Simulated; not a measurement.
# The GaAs/GaP superlattice along [001]: levels across the interface, part 2 of 4

How do the two sides of the GaAs/GaP superlattice along [001] line up?

DFT, LDA, plane-wave PAW, default files, scalar-relativistic.

So far: The starting structure; Relaxation.

**3. Layer-resolved bands, DOS and potential**

The main run: states along the in-plane path, weighed by the side they lie on, with the projected DOS and the planar potential.

File input.yaml:

```yaml
crystal:
  lattice:
    - [3.8540855109, 0.0, 0.0]
    - [0.0, 3.8540855109, 0.0]
    - [0.0, 0.0, 22.1264807533]
  atoms:
    - { symbol: Ga, position: [0.0, 0.0, 0.0004492597] }
    - { symbol: As, position: [0.5, 0.0, 0.0652223214] }
    - { symbol: Ga, position: [0.5, 0.5, 0.1298965137] }
    - { symbol: As, position: [0.0, 0.5, 0.1946580587] }
    - { symbol: Ga, position: [0.0, 0.0, 0.2594176057] }
    - { symbol: As, position: [0.5, 0.0, 0.3241771526] }
    - { symbol: Ga, position: [0.5, 0.5, 0.3889386976] }
    - { symbol: As, position: [0.0, 0.5, 0.4536128899] }
    - { symbol: Ga, position: [0.0, 0.0, 0.5183859517] }
    - { symbol: P, position: [0.5, 0.0, 0.578616301] }
    - { symbol: Ga, position: [0.5, 0.5, 0.6389358427] }
    - { symbol: P, position: [0.0, 0.5, 0.6991738273] }
    - { symbol: Ga, position: [0.0, 0.0, 0.7594176057] }
    - { symbol: P, position: [0.5, 0.0, 0.819661384] }
    - { symbol: Ga, position: [0.5, 0.5, 0.8798993686] }
    - { symbol: P, position: [0.0, 0.5, 0.9402189103] }
kpoints:
  mp_grid: { grid: [6, 6, 2] }
scf:
  occupations: { method: fermi_dirac, width: 0.02 }
  n_extra_bands: 17
hamiltonian:
  xc: lda
  pseudopotentials: { kind: paw }
output:
  forces: true
  stress: true
  write_potential: true
  volumetric_format: []
  efg: { contact_densities: true }
  dos:
    projected: true
    de: 0.05
    e_range: [-30, 12]
    nscf_kmesh: { grid: [10, 10, 2] }
    method: { smearing: { sigma: 0.1, scheme: gaussian } }
  eigenstates:
    kpoints:
      - [0.5, 0.5, 0.0]
      - [0.46428571, 0.46428571, 0.0]
      - [0.42857143, 0.42857143, 0.0]
      - [0.39285714, 0.39285714, 0.0]
      - [0.35714286, 0.35714286, 0.0]
      - [0.32142857, 0.32142857, 0.0]
      # [... 26 more points ...]
      - [0.5, 0.4, 0.0]
      - [0.5, 0.45, 0.0]
    e_range: [-8.0, 6.0]
    unfold:
      supercell_matrix: [[1, 0, 0], [0, 1, 0], [0, 0, 1]]
      layers: { axis: 3, edges: [0.13456, 0.31942, 0.63927, 0.81942] }
```

Started as:

```
> dft run input.yaml --threads 4 --pin off --max-ram 10240MiB --backend cpu --events-out ev --progress --plain --runs-dir out
```

Numbers of over 12 decimals in the logs are rounded to 6 here.

Log:

```text
[...]
Crystal: 16 atoms, lattice volume = 328.666 Å³
Basis set: ecut = 420 eV, 6465 PW (Γ)
Bands: 109, of which v1, the nominal top of the filled ones, is band 92 counted from 1 (91 counted from 0)
Symmetry: 8 space group operations
[...]
k-points: 20 of 72
[...]
SCF iter   1: F=—  HF=-51660.112043 eV  |F-HF|=—  |Δ(HF+E_count)|=         —  Δρ=5.99e-3  dr2=1.33e-1  ethr=1.77e-3  ⟨swp⟩=7.2  Hψ=8891  notcnv=0  defer=21
[...]
SCF iter   8: F=-51660.070750 eV  HF=-51660.070750 eV  |F-HF|=7.49e-9  |Δ(HF+E_count)|=   2.41e-7  Δρ=4.06e-6  dr2=5.18e-8  ethr=5.43e-11  ⟨swp⟩=16.4  Hψ=19243  notcnv=0
SCF 1 converged in 8 iterations: F = -51660.070750 eV  dr2 = 5.18e-8
[...]
NSCF: frozen V_eff on 42 k-points
[...]
SCF converged after 8 iterations
Free energy (F): -51660.070750 eV
[...]
Internal energy: -51660.070750 eV  (E = F + TS)
E sigma→0 (E₀):  -51660.070750 eV
Fermi energy:    8.598359 eV
[...]
--- Forces (eV/Å), atoms counted from 1 ---
  atom   1  Ga     0.00000000     0.00000000     0.00039298
  atom   2  As     0.00000000     0.00000000     0.00270065
  atom   3  Ga    -0.00000000     0.00000000    -0.00104233
  atom   4  As     0.00000000     0.00000000    -0.00053910
  atom   5  Ga     0.00000000     0.00000000     0.00000000
  atom   6  As     0.00000000     0.00000000     0.00053910
  atom   7  Ga     0.00000000     0.00000000     0.00104233
  atom   8  As     0.00000000     0.00000000    -0.00270065
  atom   9  Ga    -0.00000000     0.00000000    -0.00039298
  atom  10  P      0.00000000     0.00000000    -0.00322196
  atom  11  Ga    -0.00000000     0.00000000     0.00102595
  atom  12  P     -0.00000000     0.00000000     0.00024281
  atom  13  Ga    -0.00000000     0.00000000     0.00000000
  atom  14  P      0.00000000     0.00000000    -0.00024281
  atom  15  Ga    -0.00000000     0.00000000    -0.00102595
  atom  16  P     -0.00000000     0.00000000     0.00322196
  max |Σ_I F_I| component: 3.47e-18 eV/Å
--- Stress (GPa, compression-positive) ---
        1.286374       0.000000       0.000000
        0.000000       1.286374       0.000000
        0.000000       0.000000       0.006265
  P = ⅓ Tr σ = 0.8597 GPa (8.597 kbar)
--- PAW observables at the nuclei: V_zz in 10²¹ V/m², potentials from the cell's mean, atoms counted from 1 ---
  atom   1  Ga V_zz =    +0.513137   η = 0.8085   by run symmetry: allowed
            electrostatic potential = -4131.008526 V   contact ρ = 186467.884292 e/Å³
  atom   2  As V_zz =    +2.079767   η = 0.0989   by run symmetry: allowed
            electrostatic potential = -4514.807858 V   contact ρ = 234345.667161 e/Å³
  atom   3  Ga V_zz =    -0.676699   η = 0.0582   by run symmetry: allowed
            electrostatic potential = -4131.047727 V   contact ρ = 186469.462928 e/Å³
  atom   4  As V_zz =    +1.988698   η = 0.0129   by run symmetry: allowed
            electrostatic potential = -4514.802248 V   contact ρ = 234345.972735 e/Å³
  atom   5  Ga V_zz =    -0.651964   η = 0.0000   by run symmetry: allowed
            electrostatic potential = -4131.050211 V   contact ρ = 186469.561091 e/Å³
  atom   6  As V_zz =    +1.988698   η = 0.0129   by run symmetry: allowed
            electrostatic potential = -4514.802248 V   contact ρ = 234345.972735 e/Å³
  atom   7  Ga V_zz =    -0.676699   η = 0.0582   by run symmetry: allowed
            electrostatic potential = -4131.047727 V   contact ρ = 186469.462928 e/Å³
  atom   8  As V_zz =    +2.079767   η = 0.0989   by run symmetry: allowed
            electrostatic potential = -4514.807858 V   contact ρ = 234345.667161 e/Å³
  atom   9  Ga V_zz =    +0.513137   η = 0.8085   by run symmetry: allowed
            electrostatic potential = -4131.008526 V   contact ρ = 186467.884292 e/Å³
  atom  10  P  V_zz =    -0.143979   η = 0.7739   by run symmetry: allowed
            electrostatic potential = -1495.506048 V   contact ρ = 15879.461302 e/Å³
  atom  11  Ga V_zz =    +0.631439   η = 0.0621   by run symmetry: allowed
            electrostatic potential = -4130.972875 V   contact ρ = 186466.406587 e/Å³
  atom  12  P  V_zz =    -0.097294   η = 0.1625   by run symmetry: allowed
            electrostatic potential = -1495.521655 V   contact ρ = 15879.362302 e/Å³
  atom  13  Ga V_zz =    +0.584137   η = 0.0000   by run symmetry: allowed
            electrostatic potential = -4130.970064 V   contact ρ = 186466.317482 e/Å³
  atom  14  P  V_zz =    -0.097294   η = 0.1625   by run symmetry: allowed
            electrostatic potential = -1495.521655 V   contact ρ = 15879.362302 e/Å³
  atom  15  Ga V_zz =    +0.631439   η = 0.0621   by run symmetry: allowed
            electrostatic potential = -4130.972875 V   contact ρ = 186466.406587 e/Å³
  atom  16  P  V_zz =    -0.143979   η = 0.7739   by run symmetry: allowed
            electrostatic potential = -1495.506048 V   contact ρ = 15879.461302 e/Å³
--- Band table (eV; the first three rows and the last of 20) ---
  k-point 0: bands = [... 88 lower, 7.3327, 7.8671, 8.0498, 8.0498, 9.1550, 9.1641, 9.2035, 9.4408, ... 13 higher]
  k-point 1: bands = [... 88 lower, 7.6361, 7.6361, 7.9541, 7.9541, 9.1611, 9.1802, 9.5087, 9.6713, ... 13 higher]
  k-point 2: bands = [... 88 lower, 7.3584, 7.3758, 7.3850, 7.9608, 9.5158, 9.8635, 10.0116, 10.0470, ... 13 higher]
  k-point 19: bands = [... 88 lower, 4.9284, 4.9516, 4.9953, 4.9953, 9.4972, 9.4972, 9.6348, 9.6348, ... 13 higher]
```

It took 2.3 min on 4 threads of Arm Neoverse V1, shared host; peak memory 1.8 GiB; 9.1 min of CPU time.

Numbers from this step:

| Property | Result |
| --- | --- |
| free energy | -51660.0708 eV |
| Fermi energy | 8.598 eV |
| pressure | 0.8597 GPa |
| gap on the k-mesh | 1.105 eV |
| zero of energy | valence-band maximum |
| share of occupied states in no projected shell | 0.0023 of the occupied states in the window |

A(k,E), total over k along the path and E. Zero: valence-band maximum.

Ten even steps from '0' (0.2 eV⁻¹) to '9' (12.9 eV⁻¹), each cell a mean:
```
00223324465354444310000001222222400
23224464435633433211122222214310142
74344421013554345434322344354322137
13442101100243334443442211211366631
33211100000024342111112212000002333
11000000000001210000000010000000011
00000000000000100000000000000000000
00000000000113331111000000000000000
00000000012334344432222110000000000
00000001333232222233433455100000000
00000024434522322324466666641000000
00001442122135554444534312566410000
11257534323454445332120144343565211
68963221244543334511002211245347986
98544223545210001242221111225753489
44433344441001210022100111000145434
00122232200111012102120000000000100
00000121012000000110101000000000000
00000211210000000002020100000000000
00013121000111111000202222222100000
11343212221110001122132344445564211
67643221111000000011223322222235776
```
Columns: k along the path (Å⁻¹) from 0 to 2.78; rows upwards: E (eV) from -7.15 to 3.54.

A(k,E), GaAs middle over k along the path and E. Zero: valence-band maximum.

Ten even steps from '0' (0.04 eV⁻¹) to '9' (2.41 eV⁻¹), each cell a mean:
```
00222314336444344300000000121222400
23224464433643433111122221113310142
74343321012464445344321223244322137
13432101000034443331222100211366631
33211100000002221001112111000002333
11000000000000100000000010000000001
00000000000000100000000000000000000
00000000000124442221100000000000000
00000000023443345432233221000000000
00000001333222222223334677200000000
00000034333422322334475323951000000
00002542122135664544412100267510000
11367534324565455220010133233476211
79942221254421012411002201234346997
97444324533000000142221111123654479
22333333220001110012100111000013322
00011122100110001102110000000000000
00000121011000000110201000000000000
00001210210000000002021100000000000
00013121000111111000202222233210000
22443222221110001122133455556677422
77432211111000000011223322222112577
```
Columns: k along the path (Å⁻¹) from 0 to 2.78; rows upwards: E (eV) from -7.15 to 3.54.

A(k,E), GaP middle over k along the path and E. Zero: valence-band maximum.

Ten even steps from '0' (0.04 eV⁻¹) to '9' (2.34 eV⁻¹), each cell a mean:
```
00223425595355455330000001332222400
23224464347633432311111122225310142
74344421015553335433223344454422137
13542101100543333334553211101366631
33211100000046454221112111000002333
11000000000002420000000010000000011
00000000000000000000000000000000000
00000000000112211000000000000000000
00000000012333334432100000000000000
00000000232243333233432221000000000
00000024434522322323467898431000000
00001342122135553444545423755310000
11147634433453334243321144443563111
56873321133556655622002211254248965
99643222437521112242221111126843589
65432335561011210122100111000256556
01234443200221012102221000000001110
00000121012000000120201000000000000
00000211210000000002020100000000000
00003122000111111100202222222100000
00142212221110001122232344445552100
56743322111000000011234433444458865
```
Columns: k along the path (Å⁻¹) from 0 to 2.78; rows upwards: E (eV) from -7.15 to 3.54.

Peaks of A(k,E) at the labelled points: for each region the eleven nearest the zero at most, each over 6 % of that point's highest, less those above the energy where the solved bands run out; weight and spread sum the levels within three half widths or 0.3 eV, so near peaks share levels. Peaks of the spectral function, the first 40 of 84 rows:

| point | weight on | E (eV) | A (1/eV) | weight near the peak | rms spread of levels (eV) |
| --- | --- | --- | --- | --- | --- |
| M | total | -7.03 | 10.07 | 8 | 0.153 |
| M | total | -3.79 | 9.537 | 12 | 0.208 |
| M | total | -3.43 | 17.2 | 11 | 0.204 |
| M | total | -2.99 | 10.54 | 8 | 0.204 |
| M | total | 1.23 | 5.86 | 4 | 0.118 |
| M | total | 1.41 | 5.961 | 4 | 0.118 |
| M | total | 2.37 | 11.31 | 8 | 0.119 |
| M | total | 2.55 | 11.28 | 8 | 0.119 |
| M | GaAs middle | -6.87 | 2.785 | 1.426 | 0.06 |
| M | GaAs middle | -3.39 | 3.379 | 2.683 | 0.23 |
| M | GaAs middle | -2.99 | 2.348 | 1.779 | 0.19 |
| M | GaAs middle | 1.23 | 1.078 | 0.73 | 0.118 |
| M | GaAs middle | 1.41 | 1.077 | 0.73 | 0.118 |
| M | GaAs middle | 2.37 | 2.039 | 1.451 | 0.118 |
| M | GaAs middle | 2.55 | 2.063 | 1.451 | 0.118 |
| M | GaP middle | -3.81 | 2.601 | 2.172 | 0.2 |
| M | GaP middle | -3.45 | 2.698 | 1.855 | 0.174 |
| M | GaP middle | -2.99 | 1.517 | 1.094 | 0.204 |
| M | GaP middle | 1.23 | 1.043 | 0.721 | 0.118 |
| M | GaP middle | 1.41 | 1.09 | 0.721 | 0.118 |
| M | GaP middle | 2.37 | 2.123 | 1.478 | 0.117 |
| M | GaP middle | 2.55 | 2.071 | 1.478 | 0.117 |
| Γ | total | -2.69 | 6.665 | 6 | 0.248 |
| Γ | total | -2.47 | 6.69 | 4 | 0.121 |
| Γ | total | -1.89 | 11.48 | 6 | 0.068 |
| Γ | total | -0.77 | 8.008 | 4 | 0.061 |
| Γ | total | -0.01 | 5.823 | 3 | 0.086 |
| Γ | total | 1.13 | 7.473 | 4 | 0.117 |
| Γ | total | 1.63 | 4.721 | 4 | 0.217 |
| Γ | total | 1.91 | 6.087 | 5 | 0.252 |
| Γ | total | 2.29 | 5.968 | 6 | 0.318 |
| Γ | total | 2.69 | 5.596 | 6 | 0.315 |
| Γ | total | 3.05 | 6.224 | 6 | 0.289 |
| Γ | GaAs middle | -2.45 | 1.816 | 0.788 | 0.044 |
| Γ | GaAs middle | -1.89 | 2.284 | 1.152 | 0.062 |
| Γ | GaAs middle | -0.79 | 1.279 | 0.62 | 0.06 |
| Γ | GaAs middle | -0.01 | 1.539 | 0.783 | 0.077 |
| Γ | GaAs middle | 1.13 | 0.683 | 0.376 | 0.136 |
| Γ | GaAs middle | 1.39 | 0.667 | 0.459 | 0.196 |
| Γ | GaAs middle | 1.91 | 1.587 | 1.157 | 0.209 |

The DOS has structure finer than the step of the table below, so its rows give means over 1 eV, whole bins alone (the curve runs from -16.9 to 3.28 eV). Peaks (eV: height): total -14.9: 299; Ga 4p -3.9: 3.17, -2.9: 3.81, -1.9: 3.41, 2.3: 4.52; P 3p -6.9: 4.03, -2.5: 4.08, -2.0: 4.32, -1.3: 3.07; As 4p -6.7: 3.18, -2.9: 3.74, -1.8: 3.93, -1.3: 3.69; Ga 4s -10.9: 1.24, -6.8: 6.63, -5.4: 1.11, 2.3: 2.93.

The DOS by E, zero at the valence-band maximum; means over each step; 7 of 8 lines; values in states/eV/cell:

```
E (eV)  total  Ga 4p     P 3p   As 4p    Ga 4s   As 4s    P 3s
   -16      0      0        0       0        0       0       0
   -15   80.0  0.117    0.170   0.149   0.0308   0.284   0.237
   -14      0      0        0       0        0       0       0
   -13  0.846  0.102  0.00892  0.0142    0.288   0.271   0.145
   -12   3.55  0.745   0.0730  0.0861    0.835    1.05   0.638
   -11   7.64   1.79    0.141   0.121     1.07    2.58    1.60
   -10   3.97   1.09   0.0501  0.0195    0.239   0.711    1.68
    -9      0      0        0       0        0       0       0
    -8      0      0   1.0e-4  1.7e-5   1.4e-4       0       0
    -7   7.11  0.611     1.69    1.42     3.03   0.125   0.172
    -6   4.51  0.486    0.897    1.06     1.53   0.233   0.252
    -5   2.17  0.245    0.501   0.474    0.586   0.163   0.172
    -4   7.17   2.28     2.27    1.77    0.468   0.139   0.156
    -3   10.5   3.33     3.46    2.96    0.431   0.121   0.129
    -2   10.2   2.94     3.45    3.32    0.220  0.0652  0.0640
    -1   5.63   1.34     1.66    2.42   0.0738  0.0264  0.0206
     0  0.669  0.110    0.168   0.375  0.00187  7.6e-4  6.5e-4
     1  0.822  0.302   0.0725  0.0471    0.171  0.0658  0.0861
     2   8.31   2.59     1.01   0.883     1.80   0.536   0.613
```

Simulated valence spectra by photon energy, shown to 13 eV, since a deeper line would dwarf them at some energies; the 100 % can be that line's tail at the edge; this run's widths, added to any smearing of the DOS itself: Gaussian 0.45 eV, Lorentzian 0.2 eV plus 0.05 an eV of depth. Table of intensity by binding energy, zero at the valence-band maximum; values in % of the maximum within 13 eV:

```
binding energy (eV)  21.2 eV  60 eV  250 eV  1486.7 eV  5414.7 eV
               -1.0     2.09   2.17    1.88       2.80       1.57
               -0.5     3.70   2.68    2.22       3.83       2.32
                0.0     12.7   4.78    3.57       8.87       6.05
                0.5     34.0   10.5    6.94       21.0       15.0
                1.0     63.0   19.3    11.8       38.0       27.8
                1.5     87.9   29.0    16.7       53.5       39.3
                2.0     99.3   34.7    19.4       61.7       46.0
                2.5     99.7   35.4    19.8       64.0       48.9
                3.0     90.6   34.0    19.0       61.0       48.2
                3.5     73.8   29.0    16.6       52.9       43.0
                4.0     58.9   25.7    14.8       45.4       37.9
                4.5     30.5   17.4    10.7       30.3       27.7
                5.0     20.1   14.2    9.38       27.1       27.8
                5.5     22.4   16.1    10.7       32.8       35.6
                6.0     30.2   20.5    13.3       44.6       50.6
                6.5     43.3   27.6    17.2       63.2       74.7
                7.0     34.6   25.8    16.2       54.4       63.9
                7.5     11.5   14.0    10.6       23.6       23.5
                8.0     4.66   11.1    9.72       15.3       11.8
                8.5     3.00   11.9    10.8       15.3       10.5
                9.0     2.74   14.4    13.0       18.9       13.4
                9.5     4.05   20.5    17.6       30.1       24.4
               10.0     8.16   34.0    27.1       58.0       55.3
               10.5     11.1   45.9    36.6       86.1       91.0
               11.0     9.31   49.9    41.4       92.4       98.4
               11.5        -   50.8    44.6       83.6       80.9
               12.0        -   56.0    51.9       77.5       61.5
               12.5        -   69.8    67.7       81.0       47.1
```

Maxima picked by a test of local sharpness, so broad peaks and shoulders can be missing; peaks within 0.45 eV of a curve's cut are left out. Valence peaks, by row:

```csv
photon energy (eV),binding energy (eV),height (% of the maximum within 13 eV),main shell,its share (%)
21.2,10.6,11.24,Ga 4p,63.47
21.2,6.65,45.07,As 4p,68.5
21.2,2.6,100,As 4p,61.73
21.2,2.05,99.55,As 4p,63.41
60,14.95,1420,Ga 3d,99.79
60,6.7,29.38,P 3p,37.13
60,2.65,35.85,P 3p,64.9
250,14.95,1447,Ga 3d,99.9
250,6.7,18.14,Ga 3d,36
250,2.65,20.02,P 3p,40.36
1487,14.95,1273,Ga 3d,99.36
1487,10.9,93.12,As 4s,33.99
1487,6.7,66.48,Ga 4s,46.74
1487,2.7,64.99,As 4p,46.51
5415,14.95,241.8,Ga 3d,95.58
5415,10.85,100,As 4s,55.56
5415,6.7,79.1,Ga 4s,66.38
5415,2.75,50.52,As 4p,48.15
```

From the valence-band maximum. The planar mean, electrostatic potential by z:

z (Å), planar mean, electrostatic potential (eV) and a bar from the least value:
```
      0.0      -2.88 ##################
      0.5      -2.70 ###################
      1.0      -1.85 #######################
      1.5      -0.49 ##############################
      2.0      -2.31 #####################
      2.5      -2.68 ###################
      3.0      -2.80 ##################
      3.5      -2.75 ##################
      4.0      -1.25 ##########################
      4.5      -0.82 ############################
      5.0      -2.69 ###################
      5.5      -2.74 ##################
      6.0      -2.73 ###################
      6.5      -2.66 ###################
      7.0      -0.76 #############################
      7.5      -1.34 ##########################
      8.0      -2.75 ##################
      8.5      -2.81 ##################
      9.0      -2.67 ###################
      9.5      -2.24 #####################
     10.0      -0.47 ##############################
     10.5      -1.93 #######################
     11.0      -2.69 ###################
     11.5      -2.88 ##################
     12.0      -2.99 #################
     12.5      -5.39 #####
     13.0      -5.95 ##
     13.5      -3.24 ################
     14.0      -2.91 ##################
     14.5      -2.88 ##################
     15.0      -4.35 ##########
     15.5      -6.40 
     16.0      -4.01 ############
     16.5      -2.89 ##################
     17.0      -2.90 ##################
     17.5      -3.48 ###############
     18.0      -6.20 #
     18.5      -5.01 #######
     19.0      -2.91 ##################
     19.5      -2.92 ##################
     20.0      -2.98 #################
     20.5      -5.39 #####
     21.0      -5.93 ##
     21.5      -3.24 ################
```

(Part 2 of 4 ends here.)

[Logs are printed without paths, hosts, clocks, repeated set-up lines and the standing remarks that a program may print on its own settings, such as how far it seeks lower states.]

[Hosts, paths, dates, database ids (printed as entryN), source tags and the programs' standing remarks are cut or masked in the printed files.]

[Maps of the electrostatic potential energy from the program leave out the sawtooth potential of an applied field or a dipole correction, so their vacuum need not be flat; work functions include it.]
